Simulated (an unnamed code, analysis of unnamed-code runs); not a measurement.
# KSc2F7 (Cmmm): the host for defect calculations, part 3 of 3

Aim: the runs on the perfect crystal KSc2F7 (Cmmm) that a defect calculation needs first.

unnamed code; plane-wave PAW DFT, PBEsol; relaxation of the host's cell and atoms (the session's first sound run).

So far. Step 3 (Dielectric tensors of the host): The principal values of the electronic dielectric tensor are 2.39, 2.40 and 2.50. The principal values of the static dielectric tensor are 8.52, 9.41 and 12.71.

### 7. Defect free supercell relaxed from displaced atoms

This step: plane-wave PAW DFT, PBEsol; relaxation of the defect-free supercell from random displacements, a test of the host's stability (unnamed code).

The input, pristine.rattled/input.yaml:

```yaml
crystal:
  lattice:
    - [0.0, 10.5845835562, 4.0348712247]
    - [6.5069979135, 0.0, 4.0348712247]
    - [6.5069979135, 10.5845835562, 0.0]
  atoms:
    - { symbol: K, position: [0.0, 0.0, 0.0] }
    - { symbol: K, position: [0.0, 0.0, 0.5] }
    - { symbol: K, position: [0.5, 0.5, 0.0] }
    - { symbol: K, position: [0.5, 0.5, 0.5] }
    - { symbol: Sc, position: [0.0965324387, 0.4034675613, 0.0965324387] }
    - { symbol: Sc, position: [0.0965324387, 0.4034675613, 0.5965324387] }
    - { symbol: Sc, position: [0.5965324387, 0.9034675613, 0.0965324387] }
    - { symbol: Sc, position: [0.5965324387, 0.9034675613, 0.5965324387] }
    - { symbol: Sc, position: [0.4034675613, 0.0965324387, 0.4034675613] }
    - { symbol: Sc, position: [0.4034675613, 0.0965324387, 0.9034675613] }
    - { symbol: Sc, position: [0.9034675613, 0.5965324387, 0.4034675613] }
    - { symbol: Sc, position: [0.9034675613, 0.5965324387, 0.9034675613] }
    - { symbol: F, position: [0.3511257484, 0.6488742516, 0.3511257484] }
    - { symbol: F, position: [0.3511257484, 0.6488742516, 0.8511257484] }
    - { symbol: F, position: [0.8511257484, 0.1488742516, 0.3511257484] }
    - { symbol: F, position: [0.8511257484, 0.1488742516, 0.8511257484] }
    - { symbol: F, position: [0.1488742516, 0.8511257484, 0.1488742516] }
    - { symbol: F, position: [0.1488742516, 0.8511257484, 0.6488742516] }
    - { symbol: F, position: [0.6488742516, 0.3511257484, 0.1488742516] }
    - { symbol: F, position: [0.6488742516, 0.3511257484, 0.6488742516] }
    - { symbol: F, position: [0.0831386799, 0.4168613201, 0.2721397751] }
    - { symbol: F, position: [0.0831386799, 0.4168613201, 0.7721397751] }
    - { symbol: F, position: [0.5831386799, 0.9168613201, 0.2721397751] }
    - { symbol: F, position: [0.5831386799, 0.9168613201, 0.7721397751] }
    - { symbol: F, position: [0.4168613201, 0.0831386799, 0.2278602249] }
    - { symbol: F, position: [0.4168613201, 0.0831386799, 0.7278602249] }
    - { symbol: F, position: [0.9168613201, 0.5831386799, 0.2278602249] }
    - { symbol: F, position: [0.9168613201, 0.5831386799, 0.7278602249] }
    - { symbol: F, position: [0.2278602249, 0.2721397751, 0.4168613201] }
    - { symbol: F, position: [0.2278602249, 0.2721397751, 0.9168613201] }
    - { symbol: F, position: [0.7278602249, 0.7721397751, 0.4168613201] }
    - { symbol: F, position: [0.7278602249, 0.7721397751, 0.9168613201] }
    - { symbol: F, position: [0.2721397751, 0.2278602249, 0.0831386799] }
    - { symbol: F, position: [0.2721397751, 0.2278602249, 0.5831386799] }
    - { symbol: F, position: [0.7721397751, 0.7278602249, 0.0831386799] }
    - { symbol: F, position: [0.7721397751, 0.7278602249, 0.5831386799] }
    - { symbol: F, position: [0.0, 0.5, 0.0] }
    - { symbol: F, position: [0.0, 0.5, 0.5] }
    - { symbol: F, position: [0.5, 0.0, 0.0] }
    - { symbol: F, position: [0.5, 0.0, 0.5] }
basis:
  ecutwfc: 420
  xc_grid: 2
hamiltonian:
  xc: pbesol
kpoints:
  mp_grid: { grid: [1, 1, 1] }
scf:
  occupations: { method: fermi_dirac, width: 0.01 }
  max_iter: 80
output:
  forces: true
relax:
  f_tol: 0.01
  max_steps: 120
  random_displacement: { amplitude: 0.08, seed: 5335 }
checkpoint:
  write: "../pristine.rattled.run"
  compress: false
  write_wavefunctions: false
  write_every: 100000
```

Command:

```
$ dft run input.yaml --threads 4 --pin off --max-ram 7536MiB --backend cpu --events-out ev --progress --plain --runs-dir out
```

Numbers of over 12 decimals in the logs are rounded to 6 here.

What it wrote:

```text
[...]
Crystal: 40 atoms, lattice volume = 555.794 Å³
Basis set: ecut = 420 eV, 10867 PW (Γ), exchange–correlation on 160×108×180 points (8 copies of the dense FFT grid, shifted against one another)
Bands: 200, of which v1, the nominal top of the filled ones, is band 160 counted from 1 (159 counted from 0)
Symmetry: 1 space group operations
k-points: 1
[...]
SCF iter   1: F=—  HF=-45438.649873 eV  |F-HF|=—  |Δ(HF+E_count)|=         —  Δρ=1.42e-2  dr2=7.13e-1  ethr=1.77e-3  ⟨swp⟩=6.0  Hψ=738  notcnv=0  defer=16
[...]
SCF iter   7: F=-45438.452392 eV  HF=-45438.452392 eV  |F-HF|=3.35e-8  |Δ(HF+E_count)|=   7.93e-6  Δρ=1.38e-5  dr2=9.12e-7  ethr=7.81e-10  ⟨swp⟩=4.0  Hψ=566  notcnv=0
SCF 1 converged in 7 iterations: F = -45438.452392 eV  dr2 = 9.12e-7
[...]
relax step   1: F+E_penalty+E_count = -45438.45239239 eV  Δ(F+E_penalty+E_count) = +0.000e0 eV  max|allowed force component| = 2.601e0 eV/Å  Δτ_max = 0.0000 Å  (7 SCF iters, dr2 threshold 2.50e-6 eV, accepted)
[...]
relax step   2: F+E_penalty+E_count = -45439.46875747 eV  Δ(F+E_penalty+E_count) = -1.016e0 eV  max|allowed force component| = 9.466e-1 eV/Å  Δτ_max = 0.1946 Å  (7 SCF iters, dr2 threshold 1.00e-4 eV, accepted)
relax step   3: F+E_penalty+E_count = -45439.75077970 eV  Δ(F+E_penalty+E_count) = -2.820e-1 eV  max|allowed force component| = 5.582e-2 eV/Å  Δτ_max = 0.2000 Å  (7 SCF iters, dr2 threshold 5.60e-5 eV, accepted)
relax step   4: F+E_penalty+E_count = -45439.77217082 eV  Δ(F+E_penalty+E_count) = -2.139e-2 eV  max|allowed force component| = 2.552e-2 eV/Å  Δτ_max = 0.2000 Å  (8 SCF iters, dr2 threshold 1.95e-7 eV, accepted)
relax step   5: F+E_penalty+E_count = -45439.76601921 eV  Δ(F+E_penalty+E_count) = +6.152e-3 eV  max|allowed force component| = 7.036e-2 eV/Å  Δτ_max = 0.1841 Å  (9 SCF iters, rejected (line search))
relax step   6: F+E_penalty+E_count = -45439.77997522 eV  Δ(F+E_penalty+E_count) = -7.804e-3 eV  max|allowed force component| = 1.058e-2 eV/Å  Δτ_max = 0.0886 Å  (8 SCF iters, accepted)
relax step   7: F+E_penalty+E_count = -45439.77947907 eV  Δ(F+E_penalty+E_count) = +4.961e-4 eV  max|allowed force component| = 2.567e-2 eV/Å  Δτ_max = 0.0954 Å  (7 SCF iters, rejected (line search))
relax step   8: F+E_penalty+E_count = -45439.78125471 eV  Δ(F+E_penalty+E_count) = -1.279e-3 eV  max|allowed force component| = 1.607e-2 eV/Å  Δτ_max = 0.0466 Å  (7 SCF iters, accepted)
relax step   9: F+E_penalty+E_count = -45439.78068210 eV  Δ(F+E_penalty+E_count) = +5.726e-4 eV  max|allowed force component| = 5.081e-2 eV/Å  Δτ_max = 0.0327 Å  (6 SCF iters, rejected (line search))
SCF iter   1: F=—  HF=-45439.781660 eV  |F-HF|=—  |Δ(HF+E_count)|=         —  Δρ=1.06e-3  dr2=2.38e-3  ethr=7.48e-6  ⟨swp⟩=3.0  Hψ=374  notcnv=0  defer=33
[...]
SCF iter   6: F=-45439.781416 eV  HF=-45439.781415 eV  |F-HF|=6.30e-8  |Δ(HF+E_count)|=   2.10e-7  Δρ=3.01e-6  dr2=5.41e-8  ethr=3.13e-11  ⟨swp⟩=4.0  Hψ=591  notcnv=0
SCF 10 converged in 6 iterations: F = -45439.781416 eV  dr2 = 5.41e-8
relax step  10: F+E_penalty+E_count = -45439.78141554 eV  Δ(F+E_penalty+E_count) = -1.608e-4 eV  max|allowed force component| = 1.228e-3 eV/Å  Δτ_max = 0.0112 Å  (6 SCF iters, accepted)
SCF converged after 6 iterations
Free energy (F): -45439.781416 eV
[...]
Internal energy: -45439.781416 eV  (E = F + TS)
E sigma→0 (E₀):  -45439.781416 eV
Fermi energy:    5.268615 eV
[...]
--- Forces (eV/Å), atoms counted from 1 ---
  atom   1  K     -0.00019688    -0.00000846     0.00009322
  atom   2  K      0.00011419     0.00001862    -0.00009187
  atom   3  K     -0.00007154    -0.00005214    -0.00010376
  atom   4  K      0.00015043     0.00007527     0.00014360
  atom   5  Sc    -0.00000667    -0.00005803     0.00012113
  atom   6  Sc    -0.00001285     0.00015157    -0.00024558
  atom   7  Sc     0.00001278     0.00014277     0.00025659
  atom   8  Sc    -0.00009200    -0.00006496    -0.00014759
  atom   9  Sc    -0.00000547     0.00013900     0.00000102
  atom  10  Sc     0.00003231    -0.00008151     0.00003538
  atom  11  Sc     0.00000877    -0.00020772    -0.00004234
  atom  12  Sc    -0.00004356     0.00000589    -0.00004809
  atom  13  F      0.00005789    -0.00032296     0.00021548
  atom  14  F     -0.00002129     0.00041404    -0.00007134
  atom  15  F      0.00002910    -0.00023122    -0.00021631
  atom  16  F     -0.00008831     0.00045305     0.00006400
  atom  17  F     -0.00003689     0.00040837     0.00026114
  atom  18  F      0.00002547    -0.00044400    -0.00017692
  atom  19  F     -0.00002113     0.00031449    -0.00012797
  atom  20  F      0.00007423    -0.00051886     0.00005890
  atom  21  F      0.00004901    -0.00011865    -0.00040770
  atom  22  F      0.00016725    -0.00001324     0.00045299
  atom  23  F      0.00018974     0.00011452    -0.00008977
  atom  24  F      0.00001759    -0.00002818     0.00005268
  atom  25  F      0.00003956    -0.00023021     0.00004689
  atom  26  F     -0.00009944    -0.00016771    -0.00010895
  atom  27  F     -0.00022291     0.00012273     0.00038800
  atom  28  F     -0.00004997     0.00003396    -0.00034011
  atom  29  F     -0.00007387     0.00004329    -0.00005251
  atom  30  F      0.00008005    -0.00011566    -0.00005165
  atom  31  F      0.00027008    -0.00001535     0.00037275
  atom  32  F      0.00010376     0.00006447    -0.00025349
  atom  33  F     -0.00006167     0.00019582    -0.00022644
  atom  34  F     -0.00019049     0.00012106     0.00031620
  atom  35  F     -0.00019096    -0.00010578    -0.00002248
  atom  36  F     -0.00001972    -0.00000715    -0.00009206
  atom  37  F     -0.00005176    -0.00005916    -0.00007307
  atom  38  F      0.00002624     0.00001453     0.00015202
  atom  39  F      0.00006770     0.00009795     0.00119406
  atom  40  F      0.00003633    -0.00008002    -0.00122784
  max |Σ_I F_I| component: 8.20e-6 eV/Å
--- Relaxed structure (10 steps of the walk, 7 accepted, 0 SCFs on fresh bases) ---
  F+E_penalty+E_count = -45439.78141554 eV   max|allowed force component| = 1.228e-3 eV/Å
  atoms:
    - { symbol: K, position: [0.011652, 0.011264, -0.011803] }
    - { symbol: K, position: [-0.011915, -0.012442, 0.511679] }
    - { symbol: K, position: [0.488032, 0.487614, 0.011813] }
    - { symbol: K, position: [0.511722, 0.511192, 0.488034] }
    - { symbol: Sc, position: [0.086347, 0.393206, 0.106137] }
    - { symbol: Sc, position: [0.106077, 0.412940, 0.586403] }
    - { symbol: Sc, position: [0.606045, 0.912862, 0.086472] }
    - { symbol: Sc, position: [0.586416, 0.893232, 0.606103] }
    - { symbol: Sc, position: [0.393695, 0.085949, 0.413395] }
    - { symbol: Sc, position: [0.413330, 0.105581, 0.893760] }
    - { symbol: Sc, position: [0.913407, 0.605613, 0.393719] }
    - { symbol: Sc, position: [0.893669, 0.585880, 0.913455] }
    - { symbol: F, position: [0.366345, 0.651128, 0.348109] }
    - { symbol: F, position: [0.347828, 0.633261, 0.866185] }
    - { symbol: F, position: [0.848143, 0.132944, 0.366285] }
    - { symbol: F, position: [0.866005, 0.151469, 0.847978] }
    - { symbol: F, position: [0.151591, 0.865885, 0.133553] }
    - { symbol: F, position: [0.133728, 0.847358, 0.651873] }
    - { symbol: F, position: [0.633404, 0.347678, 0.151768] }
    - { symbol: F, position: [0.651941, 0.365539, 0.633693] }
    - { symbol: F, position: [0.069178, 0.404695, 0.286640] }
    - { symbol: F, position: [0.094576, 0.430100, 0.761237] }
    - { symbol: F, position: [0.594915, 0.930457, 0.260877] }
    - { symbol: F, position: [0.568830, 0.904371, 0.786964] }
    - { symbol: F, position: [0.404838, 0.068360, 0.238980] }
    - { symbol: F, position: [0.430931, 0.094454, 0.712887] }
    - { symbol: F, position: [0.930566, 0.594114, 0.213227] }
    - { symbol: F, position: [0.905156, 0.568706, 0.738634] }
    - { symbol: F, position: [0.212864, 0.260453, 0.430907] }
    - { symbol: F, position: [0.238865, 0.286448, 0.904912] }
    - { symbol: F, position: [0.738636, 0.786112, 0.405198] }
    - { symbol: F, position: [0.713129, 0.760610, 0.930704] }
    - { symbol: F, position: [0.261066, 0.212654, 0.094706] }
    - { symbol: F, position: [0.286588, 0.238182, 0.569184] }
    - { symbol: F, position: [0.786900, 0.738387, 0.068933] }
    - { symbol: F, position: [0.760932, 0.712415, 0.594904] }
    - { symbol: F, position: [-0.044101, 0.455433, 0.043905] }
    - { symbol: F, position: [0.043877, 0.543411, 0.455927] }
    - { symbol: F, position: [0.543034, 0.042569, -0.043230] }
    - { symbol: F, position: [0.456692, -0.043774, 0.543113] }
```

Elapsed: 18 s, on 4 threads of Intel Xeon Platinum 8488C (Sapphire Rapids), shared host; peak memory 0.92 GiB.

Relaxation path:

| step | energy less that of the first step (eV) | largest force component (eV/Å) |
| --- | --- | --- |
| 1 | 0.0000 | 2.6012 |
| 2 | -1.0164 | 0.9466 |
| 3 | -1.2984 | 0.0558 |
| 4 | -1.3198 | 0.0255 |
| 5 | -1.3136 | 0.0704 |
| 6 | -1.3276 | 0.0106 |
| 7 | -1.3271 | 0.0257 |
| 8 | -1.3289 | 0.0161 |
| 9 | -1.3283 | 0.0508 |
| 10 | -1.3290 | 0.0012 |

Relaxation steps 5, 7, 9 were tried and not accepted.

The atoms that moved most (Å, from the sites as typed, ahead of the random displacement, the mean shift of all atoms taken out):

| atom | dx | dy | dz | length |
| --- | --- | --- | --- | --- |
| F38 | 0.000 | 0.000 | 0.355 | 0.355 |
| F37 | 0.000 | 0.000 | -0.355 | 0.355 |
| F40 | 0.000 | 0.000 | -0.348 | 0.348 |
| F39 | 0.000 | 0.000 | 0.348 | 0.348 |
| F17 | 0.001 | -0.131 | 0.073 | 0.150 |
| F13 | -0.001 | 0.131 | 0.073 | 0.150 |
| F19 | 0.001 | -0.131 | -0.073 | 0.150 |
| F15 | -0.001 | 0.131 | -0.073 | 0.150 |

The relaxed structure:

```
K Sc F
1.0
     0.00000   10.58458    4.03487
     6.50700    0.00000    4.03487
     6.50700   10.58458    0.00000
K Sc F
4 8 28
Direct
  0.01165 0.01126 0.98820
  0.98808 0.98756 0.51168
  0.48803 0.48761 0.01181
  0.51172 0.51119 0.48803
  0.08635 0.39321 0.10614
  0.10608 0.41294 0.58640
  0.60605 0.91286 0.08647
  0.58642 0.89323 0.60610
  0.39370 0.08595 0.41339
  0.41333 0.10558 0.89376
  0.91341 0.60561 0.39372
  0.89367 0.58588 0.91346
  0.36635 0.65113 0.34811
  0.34783 0.63326 0.86618
  0.84814 0.13294 0.36628
  0.86601 0.15147 0.84798
  0.15159 0.86589 0.13355
  0.13373 0.84736 0.65187
  0.63340 0.34768 0.15177
  0.65194 0.36554 0.63369
  0.06918 0.40469 0.28664
  0.09458 0.43010 0.76124
  0.59491 0.93046 0.26088
  0.56883 0.90437 0.78696
  0.40484 0.06836 0.23898
  0.43093 0.09445 0.71289
  0.93057 0.59411 0.21323
  0.90516 0.56871 0.73863
  0.21286 0.26045 0.43091
  0.23886 0.28645 0.90491
  0.73864 0.78611 0.40520
  0.71313 0.76061 0.93070
  0.26107 0.21265 0.09471
  0.28659 0.23818 0.56918
  0.78690 0.73839 0.06893
  0.76093 0.71241 0.59490
  0.95590 0.45543 0.04391
  0.04388 0.54341 0.45593
  0.54303 0.04257 0.95677
  0.45669 0.95623 0.54311
```

The relaxation ends 33 meV an atom lower than the displaced start, with a largest force component of 0.0012 eV/Å.

### 8. Results

| Property | Result |
| --- | --- |
| primitive cell vectors, lengths | 6.212, 6.212, 4.035 Å |
| electronic dielectric constant | principal values (2.39, 2.40, 2.50) |
| static dielectric constant | principal values (8.52, 9.41, 12.71) |
| gap on the k-mesh of the response run (PBEsol) | 5.91 eV |
| supercell relaxed in its symmetry less the displaced and relaxed one | 0.025 eV |
| energy an atom at the zone centre alone less that on the dense mesh | 0.013 eV |

Step 6: From the first step to the last the energy fell by 0.030 eV, and the largest move was 0.08 Å (F17 and 7 other atoms alike). Step 7: The energy fell by 1.329 eV from the randomly displaced start; against the sites as typed, F38 ends farthest off, by 0.36 Å, once the mean shift is taken out. The displaced cell ends 0.025 eV lower and has lost symmetry (within 0.06 Å): a slightly distorted structure lies below the symmetric one at these k-points. The k-mesh can miss the band edges, so this gap is an upper bound at this level. All at zero temperature.

[Logs are printed without paths, hosts, clocks, repeated set-up lines and the standing remarks that a program may print on its own settings, such as how far it seeks lower states.]

[Hosts, paths, dates, database ids (printed as entryN), source tags and the programs' standing remarks are cut or masked in the printed files.]

[Runs of the host that timed out are not shown.]

[For some hosts the program warned that the k-mesh of the response run may be too coarse for force constants and the static dielectric constant; such warnings are not always shown.]
